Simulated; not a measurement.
# KBr (Pm-3m): converging a phonon calculation

How do the frequencies of KBr (Pm-3m) move with q mesh, k mesh and cutoff?

Main program and level: unnamed code; DFT LDA, scalar-relativistic, plane waves, PAW; PAW set soft_1.

Most raw output is cut from this account.

## (1) The starting structure

The structure is cubic, space group Pm-3m (No. 221). The conventional cell has a = 3.830 Å, b = 3.830 Å, c = 3.830 Å, α = 90.00°, β = 90.00°, γ = 90.00°. K has 8 Br at 3.32 Å nearest. Nearest to Br lie 8 K at 3.32 Å. Farther neighbours and most contacts between anions are not listed.

## (2) Tight relaxation

Phonons need a cell at rest on their own settings, so the relaxation is repeated with tight tolerances on forces and stress, using the mesh and the filling of the phonon run that follows.

input.yaml

```yaml
crystal:
  lattice:
    - [3.8302935682, 0.0, 0.0]
    - [0.0, 3.8302935682, 0.0]
    - [0.0, 0.0, 3.8302935682]
  atoms:
    - { symbol: K, position: [0.0, 0.0, 0.0] }
    - { symbol: Br, position: [0.5, 0.5, 0.5] }
kpoints:
  mp_grid: { grid: [8, 8, 8] }
hamiltonian:
  xc: lda
  pseudopotentials: { kind: paw, paw: { folder: soft_1 }, xc_functional: pbe }
scf:
  occupations: { method: fixed }
output:
  forces: true
  stress: true
  eigenvalues: true
relax:
  adjacent_minimum: "off"
  f_tol: 0.001
  max_steps: 60
  cell: { stress_tol: 0.01 }
```

On the command line:

```bash
dft run input.yaml --threads 4 --pin off --max-ram 10240MiB --backend cpu --events-out ev --progress --plain --runs-dir out
```

Elapsed: 1.8 s, on 4 threads of Arm Neoverse V2, shared host; peak memory 0.3 GiB.

Little changed from the start: no atom moved by 0.005 Å and no cell edge by 0.1 %.

This step gave:

| Property | Result |
| --- | --- |
| pressure | -3.72e-5 GPa |
| gap on the k-mesh | 4.029 eV |
| volume per atom | 28.06 Å³ |
| direct gap on mesh | 4.352 eV |

The forces vanish by symmetry and the pressure is 0.000 GPa, within the tolerances set. The cell now holds 28.06 Å³/atom.

## (3) Phonons on a q mesh

Stability and thermal properties need the whole zone. Linear response on a 4×4×4 q mesh gives force constants as far as a supercell of that size would, and the tensors from the zone-centre run are typed in so that the long-range dipole term is interpolated apart.

input.yaml

```yaml
crystal:
  lattice:
    - [3.8284122424, 0.0, 0.0]
    - [0.0, 3.8284122424, 0.0]
    - [0.0, 0.0, 3.8284122424]
  atoms:
    - { symbol: K, position: [0.0, 0.0, 0.0] }
    - { symbol: Br, position: [0.5, 0.5, 0.5] }
kpoints:
  mp_grid: { grid: [8, 8, 8] }
hamiltonian:
  xc: lda
  pseudopotentials: { kind: paw, paw: { folder: soft_1 }, xc_functional: pbe }
scf:
  occupations: { method: fixed }
output:
  eigenvalues: true
phonons:
  method: dfpt
  qmesh: [4, 4, 4]
  temperatures: { t_max: 1000, t_step: 50 }
  qpath:
    path:
      - [[0.0, 0.0, 0.0], [0.0, 0.5, 0.0], [0.5, 0.5, 0.0], [0.0, 0.0, 0.0], [0.5, 0.5, 0.5], [0.0, 0.5, 0.0]]
      - [[0.5, 0.5, 0.5], [0.5, 0.5, 0.0]]
    npoints: 10
  non_analytic_term:
    high_frequency_dielectric_tensor: [[3.1298, 0.0, 0.0], [0.0, 3.1298, 0.0], [0.0, 0.0, 3.1298]]
    born_effective_charges:
      - { species: K, tensor: [[1.1924, 0.0, 0.0], [0.0, 1.1924, 0.0], [0.0, 0.0, 1.1924]] }
      - { species: Br, tensor: [[-1.1924, 0.0, 0.0], [0.0, -1.1924, 0.0], [0.0, 0.0, -1.1924]] }
    source: "zone-centre run at this cell"
```

Wall time 68 s (4 threads); peak memory 0.76 GiB.

Numbers from this step:

* sum-rule residual before enforcement: 5.30e-5 eV/Å²
* lowest frequency on the path: 0 cm⁻¹
* point group: m-3m
* highest frequency on the path or at a solved wavevector: 162.6 cm⁻¹
* mean frequency: 93.7 cm⁻¹
* Debye temperature (second moment): 182 K
* logarithmic mean frequency: 88.8 cm⁻¹
* highest optical mode at the zone centre (no LO-TO term): 106.1 cm⁻¹
* lowest optical zone-centre mode: 106.1 cm⁻¹
* lowest mode on the q mesh (acoustic modes at Γ apart): 34.1 cm⁻¹
* zero-point energy per atom: 17.42 meV
* heat capacity at 300 K: 24.49 J/(mol atoms K)
* vibrational entropy at 300 K: 46.46 J/(mol atoms K)

Frequencies (cm⁻¹) solved at each irreducible wavevector; negative means imaginary. Frequencies by wavevector, by row:

```
q in reciprocal lattice units  star  mode 1  mode 2  mode 3  mode 4  mode 5  mode 6
                        0 0 0     1       0       0       0   106.1   106.1   106.1
                     0 0 0.25     6    34.1    34.1    76.4    97.1    97.1   161.3
                     0 0 -0.5     3    57.7    57.7    81.2    81.2   110.7   156.8
                  0 0.25 0.25    12    42.2    64.4      89    89.8   118.7   135.3
                  0 0.25 -0.5    12    53.7    78.6    82.6      90   116.7   137.4
                  0 -0.5 -0.5     3    49.1    75.9    85.8    85.8   130.1   130.1
               0.25 0.25 0.25     8    71.1    71.1    91.4   111.6   111.6   119.1
               0.25 0.25 -0.5    12    80.4    81.6    87.8   100.6   114.2   128.1
               0.25 -0.5 -0.5     6    79.9    90.3    90.3    99.5   124.7   124.7
               -0.5 -0.5 -0.5     1    96.6    96.6    96.6   117.5   117.5   117.5
```

Interpolated from a 4×4×4 q mesh, with the LO-TO term (at Γ the limit along the path; where Γ stands inside the path, tables give the limit on arrival). Phonon branches along the path, in cm⁻¹:

```
    point  branch 1  branch 2  branch 3  branch 4  branch 5  branch 6
        Γ         0         0         0       106       106       163
  halfway        34        34        76        97        97       161
        X        58        58        81        81       111       157
  halfway        54        79        83        90       117       137
        M        49        76        86        86       130       130
  halfway        42        64        89        90       119       135
        Γ         0         0         0       106       106       163
  halfway        71        71        91       112       112       119
        R        97        97        97       118       118       118
  halfway        80        82        88       101       114       128
        X        58        58        81        81       111       157
jump to R        97        97        97       118       118       118
  halfway        80        90        90       100       125       125
        M        49        76        86        86       130       130
```

Symmetry leaves 10 wavevectors to solve. The lowest mode among them, the acoustic zeros apart, lies at q = (0, 0, 0.25) and is real, 34.1 cm⁻¹.

## (4) Another q mesh, q mesh 2×2×2

The q mesh is changed to 2×2×2, to see how far the force constants must reach.

input.yaml, as its differences from that of step 3:

```diff
@@ -19,3 +19,3 @@
   method: dfpt
-  qmesh: [4, 4, 4]
+  qmesh: [2, 2, 2]
   temperatures: { t_max: 1000, t_step: 50 }
```

Run time: 14 s. Hardware: 4 threads; peak memory 0.52 GiB; 52 s of CPU time.

This step gave:

```yaml
mean_frequency: 93.2 cm⁻¹
logarithmic_mean_frequency: 87.9 cm⁻¹
lowest_mode_on_the_q_mesh_acoustic_modes_at_gamma_apart: 49.08 cm⁻¹
zero_point_energy_per_atom: 17.33 meV
vibrational_entropy_at_300_k: 46.72 J/(mol atoms K)
```

Frequencies (cm⁻¹) solved at each irreducible wavevector; negative means imaginary. Frequencies by wavevector, by row:

```
q in reciprocal lattice units  star  mode 1  mode 2  mode 3  mode 4  mode 5  mode 6
                        0 0 0     1       0       0       0   106.1   106.1   106.1
                     0 0 -0.5     3    57.7    57.7    81.2    81.2   110.7   156.8
                  0 -0.5 -0.5     3    49.1    75.9    85.8    85.8   130.1   130.1
               -0.5 -0.5 -0.5     1    96.6    96.6    96.6   117.5   117.5   117.5
```

Interpolated from a 2×2×2 q mesh, rough between the solved points, with the LO-TO term (at Γ the limit along the path; where Γ stands inside the path, tables give the limit on arrival). Phonon branches along the path, in cm⁻¹:

```
    point  branch 1  branch 2  branch 3  branch 4  branch 5  branch 6
        Γ         0         0         0       106       106       163
  halfway        34        34        74        97        97       162
        X        58        58        81        81       111       157
  halfway        54        79        79        92       115       140
        M        49        76        86        86       130       130
  halfway        42        60        88        90       121       138
        Γ         0         0         0       106       106       163
  halfway        66        66        91       112       112       124
        R        97        97        97       118       118       118
  halfway        77        77        89        98       115       131
        X        58        58        81        81       111       157
jump to R        97        97        97       118       118       118
  halfway        77        90        90        99       125       125
        M        49        76        86        86       130       130
```

The mean frequency is 93.2 cm⁻¹, -0.5 cm⁻¹ against the base run.

The highest branch reaches 163 cm⁻¹ on this path, at Γ. No branch goes imaginary on this path.

## (5) Another q mesh, k-mesh 9×9×9, q mesh 3×3×3

The q mesh is changed to 3×3×3, to see how far the force constants must reach; the k mesh is 9×9×9, against 8×8×8 in the base run, so that the q mesh divides it.

input.yaml, as its differences from that of step 4:

```diff
@@ -9,3 +9,3 @@
 kpoints:
-  mp_grid: { grid: [8, 8, 8] }
+  mp_grid: { grid: [9, 9, 9] }
 hamiltonian:
@@ -19,3 +19,3 @@
   method: dfpt
-  qmesh: [2, 2, 2]
+  qmesh: [3, 3, 3]
   temperatures: { t_max: 1000, t_step: 50 }
```

The job ended after 32 s (4 threads; peak memory 0.85 GiB).

Frequencies (cm⁻¹) solved at each irreducible wavevector; negative means imaginary. Frequencies by wavevector, by row:

```
q in reciprocal lattice units  star  mode 1  mode 2  mode 3  mode 4  mode 5  mode 6
                        0 0 0     1       0       0       0   106.1   106.1   106.1
                   0 0 0.3333     6    44.6    44.6    90.9    90.9    94.3   159.7
              0 0.3333 0.3333    12      49    76.5    81.5    99.1   124.6   125.4
         0.3333 0.3333 0.3333     8    85.2    85.2    91.1   114.4   114.4   116.9
```

The mean frequency is 93.6 cm⁻¹, -0.1 cm⁻¹ against the base run, whose k mesh differs too.

## (6) Another q mesh, k-mesh 12×12×12, q mesh 6×6×6

The q mesh is changed to 6×6×6, to see how far the force constants must reach; the k mesh is 12×12×12, against 8×8×8 in the base run, so that the q mesh divides it.

input.yaml, as its differences from that of step 5:

```diff
@@ -9,3 +9,3 @@
 kpoints:
-  mp_grid: { grid: [9, 9, 9] }
+  mp_grid: { grid: [12, 12, 12] }
 hamiltonian:
@@ -19,3 +19,3 @@
   method: dfpt
-  qmesh: [3, 3, 3]
+  qmesh: [6, 6, 6]
   temperatures: { t_max: 1000, t_step: 50 }
```

Run time: 9.2 min. Hardware: 4 threads; peak memory 2.5 GiB; 36 min of CPU time.

The mean frequency is 93.7 cm⁻¹, +0.0 cm⁻¹ against the base run, whose k mesh differs too.

## (7) Side by side

Times are for 4 threads of Arm Neoverse V2, shared host. The series side by side:

```
no.  q mesh    k-mesh  mean frequency (cm⁻¹)  zero-point energy per atom (meV)  lowest frequency on the path (cm⁻¹)     time  memory (GiB)
  1   2×2×2     8×8×8                   93.2                             17.33                                    0     14 s          0.52
  2   3×3×3     9×9×9                   93.6                              17.4                                    0     32 s          0.85
  3   6×6×6  12×12×12                   93.7                             17.42                                    0  9.2 min           2.5
```

The runs together. The phonon density of states by wavenumber; read off at these points; values in 1/cm⁻¹/cell:

```
wavenumber (cm⁻¹)  2×2×2, 8×8×8  3×3×3, 9×9×9  6×6×6, 12×12×12
              1.0        1.0e-5        1.0e-5           1.0e-5
              5.0        1.1e-4        1.0e-4           1.0e-4
              9.0        4.3e-4        4.5e-4           4.3e-4
             15.0       0.00142       0.00129           0.0012
             19.0       0.00261       0.00243          0.00228
             23.0       0.00416       0.00379          0.00362
             27.0       0.00594       0.00533          0.00506
             31.0       0.00805       0.00732          0.00691
             37.0        0.0126        0.0115           0.0108
             41.0        0.0166        0.0153           0.0144
             45.0        0.0223        0.0203           0.0191
             49.0        0.0326        0.0295           0.0278
             53.0        0.0549        0.0523           0.0491
             57.0        0.0538        0.0520           0.0483
             63.0        0.0405        0.0394           0.0383
             67.0        0.0391        0.0375           0.0372
             71.0        0.0389        0.0371           0.0389
             75.0        0.0399        0.0389           0.0406
             79.0        0.0596        0.0607           0.0689
             85.0        0.0998        0.0942            0.112
             89.0         0.145         0.114            0.132
             93.0         0.108         0.140            0.116
             97.0        0.0773         0.100           0.0782
            101.0        0.0436        0.0434           0.0443
            107.0        0.0461        0.0481           0.0480
            111.0        0.0491        0.0633           0.0647
            115.0        0.0495        0.0554           0.0539
            119.0        0.0622        0.0676           0.0658
            123.0        0.0603        0.0612           0.0618
            127.0        0.0537        0.0614           0.0623
            133.0        0.0319        0.0255           0.0271
            137.0        0.0252        0.0215           0.0214
            141.0        0.0216        0.0197           0.0183
            145.0        0.0205        0.0184           0.0171
            149.0        0.0188        0.0177           0.0156
            155.0        0.0177        0.0169           0.0148
            159.0        0.0108        0.0101          0.00893
            163.0        1.8e-4        1.3e-4           1.8e-4
```

The runs together, line C_V. The C_V by temperature; values in J/mol-atom/K:

```
temperature (K)  2×2×2, 8×8×8  3×3×3, 9×9×9  6×6×6, 12×12×12
              0             0             0                0
             50          14.3          14.2             14.2
            100          21.3          21.3             21.3
            150          23.2          23.2             23.2
            200          23.9          23.9             23.9
            250          24.3          24.3             24.3
            300          24.5          24.5             24.5
            350          24.6          24.6             24.6
            400          24.7          24.7             24.7
            450          24.7          24.7             24.7
            500          24.8          24.8             24.8
            550          24.8          24.8             24.8
            600          24.8          24.8             24.8
            650          24.8          24.8             24.8
            700          24.9          24.9             24.9
            750          24.9          24.9             24.9
            800          24.9          24.9             24.9
            850          24.9          24.9             24.9
            900          24.9          24.9             24.9
            950          24.9          24.9             24.9
           1000          24.9          24.9             24.9
```

## (8) Another k mesh, k-mesh 2×2×2, q mesh 2×2×2

The k mesh is changed to 2×2×2 on a small fixed q mesh, to find the coarsest that serves.

input.yaml, the sections that differ from step 6:

```yaml
kpoints:
  mp_grid: { grid: [2, 2, 2] }
phonons:
  method: dfpt
  dielectric: true
  rigid_motions: translations
  qmesh: [2, 2, 2]
  temperatures: { t_max: 1000, t_step: 50 }
  qpath:
    path:
      - [[0.0, 0.0, 0.0], [0.0, 0.5, 0.0], [0.5, 0.5, 0.0], [0.0, 0.0, 0.0], [0.5, 0.5, 0.5], [0.0, 0.5, 0.0]]
      - [[0.5, 0.5, 0.5], [0.5, 0.5, 0.0]]
    npoints: 10
# crystal, hamiltonian, scf, output: as in step 6
```

The job ended after 5.5 s (4 threads; peak memory 0.39 GiB).

The run finished; it serves as a test, and its numbers are not taken as the result.

## (9) Another k mesh, k-mesh 4×4×4, q mesh 2×2×2

The k mesh is changed to 4×4×4 on a small fixed q mesh, to find the coarsest that serves.

input.yaml, as its differences from that of step 8:

```diff
@@ -9,3 +9,3 @@
 kpoints:
-  mp_grid: { grid: [2, 2, 2] }
+  mp_grid: { grid: [4, 4, 4] }
 hamiltonian:
```

Elapsed: 7 s, on 4 threads; peak memory 0.4 GiB; 24 s of CPU time.

The run finished; it serves as a test, and its numbers are not taken as the result.

## (10) Another k mesh, k-mesh 6×6×6, q mesh 2×2×2

The k mesh is changed to 6×6×6 on a small fixed q mesh, to find the coarsest that serves.

input.yaml, as its differences from that of step 9:

```diff
@@ -9,3 +9,3 @@
 kpoints:
-  mp_grid: { grid: [4, 4, 4] }
+  mp_grid: { grid: [6, 6, 6] }
 hamiltonian:
```

It took 11 s on 4 threads; peak memory 0.46 GiB.

Frequencies (cm⁻¹) solved at each irreducible wavevector; negative means imaginary. Frequencies by wavevector, by row:

```
q in reciprocal lattice units  star  mode 1  mode 2  mode 3  mode 4  mode 5  mode 6
                        0 0 0     1       0       0       0     106     106     106
                     0 0 -0.5     3    57.6    57.6    81.2    81.2   110.7   156.8
                  0 -0.5 -0.5     3    48.9    75.9    85.8    85.8   130.1   130.1
               -0.5 -0.5 -0.5     1    96.6    96.6    96.6   117.5   117.5   117.5
```

The highest optical mode at the zone centre (no LO-TO term) is 106.0 cm⁻¹, -0.0 cm⁻¹ against the base run.

The log warns of the k mesh: “the force constants stand on the 6×6×6 k-mesh, whose period is 13.72 times the interband length at k = (0.0000, 0.0000, 0.0000), direct gap 4.352 eV, under 14: take them and everything formed from them as unconverged”.

## (11) Another k mesh, q mesh 2×2×2

The k mesh is changed to 8×8×8 on a small fixed q mesh, to find the coarsest that serves.

input.yaml, as its differences from that of step 10:

```diff
@@ -9,3 +9,3 @@
 kpoints:
-  mp_grid: { grid: [6, 6, 6] }
+  mp_grid: { grid: [8, 8, 8] }
 hamiltonian:
```

The job ended after 18 s (4 threads; peak memory 0.55 GiB).

The highest optical mode at the zone centre (no LO-TO term) is 106.1 cm⁻¹, +0.0 cm⁻¹ against the base run.

## (12) Another k mesh, k-mesh 12×12×12, q mesh 2×2×2

The k mesh is changed to 12×12×12 on a small fixed q mesh, to find the coarsest that serves.

input.yaml, as its differences from that of step 11:

```diff
@@ -9,3 +9,3 @@
 kpoints:
-  mp_grid: { grid: [8, 8, 8] }
+  mp_grid: { grid: [12, 12, 12] }
 hamiltonian:
```

Elapsed: 40 s, on 4 threads; peak memory 0.9 GiB; 2.5 min of CPU time.

Frequencies (cm⁻¹) solved at each irreducible wavevector; negative means imaginary. Frequencies by wavevector, by row:

(Unchanged from step 4.)

The highest optical mode at the zone centre (no LO-TO term) is 106.1 cm⁻¹, +0.0 cm⁻¹ against the base run.

(Part 1 of 2 ends here.)

[Logs are printed without paths, hosts, clocks, repeated set-up lines and the standing remarks that a program may print on its own settings, such as how far it seeks lower states.]

[Hosts, paths, dates, database ids (printed as entryN), source tags and the programs' standing remarks are cut or masked in the printed files.]
